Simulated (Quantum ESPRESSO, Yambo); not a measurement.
SiC (P6_3mc), treated twice.

```xyz
8
Lattice="3.0757 0.0000 0.0000 -1.5378 2.6636 0.0000 0.0000 0.0000 10.0706" Properties=species:S:1:pos:R:3 pbc="T T T"
Si    1.5378    0.8879    9.4447
Si    0.0000    1.7758    4.4094
Si    0.0000    0.0000    6.9275
Si    0.0000    0.0000    1.8922
C     1.5378    0.8879    7.5510
C     0.0000    1.7758    2.5157
C     0.0000    0.0000    5.0400
C     0.0000    0.0000    0.0046
```

The cell and positions are those that the Materials Project relaxed with its own functionals (PBE, PBE+U or r2SCAN), kept fixed.

The first (Yambo, G0W0 on PBE, norm-conserving files, 3×3×2 mesh, 413 bands, screening to 231.3 eV, Godby-Needs plasmon pole) moved the gap on the mesh from 3.01 eV to 3.87 eV.

**Question.** What gap does the second give (Yambo, one-shot Hartree-Fock on PBE, norm-conserving files, 3×3×2 mesh, 413 bands, static)?

11.01 eV, that is +7.14 eV from the first. Without screening, exchange opens the gap far too much.

A denser mesh or path gives a starting gap of 2.23 eV: the GW mesh misses a band edge, so its gaps are not the fundamental one.

The 3×3×2 mesh is coarse for this cell, which bears on the long-range parts of exchange and screening.

Wall times in the study that this comes from, which may hold more runs than are used here (SiC, 8 atoms, cutoff 74 Ry), all on 4 MPI ranks of Arm Neoverse V2, shared host:

| program | run | level | k-mesh | bands | screening cutoff | frequencies | wall time |
| --- | --- | --- | --- | --- | --- | --- | --- |
| Quantum ESPRESSO's pw.x | SCF | PBE | 6×6×2 | – | – | – | 11 s |
| Quantum ESPRESSO's pw.x | states at fixed density | PBE | 3×3×2 | 989 | – | – | 5.8 min |

Each time is that of one step. Some steps read the files of earlier runs, which need not all be listed here.

[Paths, hosts, dates, memory and timing lines, banners, echoed tables and standing remarks are left out of the program output.]

[Logs are printed without paths, hosts, clocks, repeated set-up lines and the standing remarks that a program may print on its own settings, such as how far it seeks lower states.]

[Runs of the session that timed out or met a known fault of the program may be left out.]

[Hosts, paths, dates, database ids (printed as entryN), source tags and the programs' standing remarks are cut or masked in the printed files.]

[This study's Quantum ESPRESSO runs used version 7.5.]
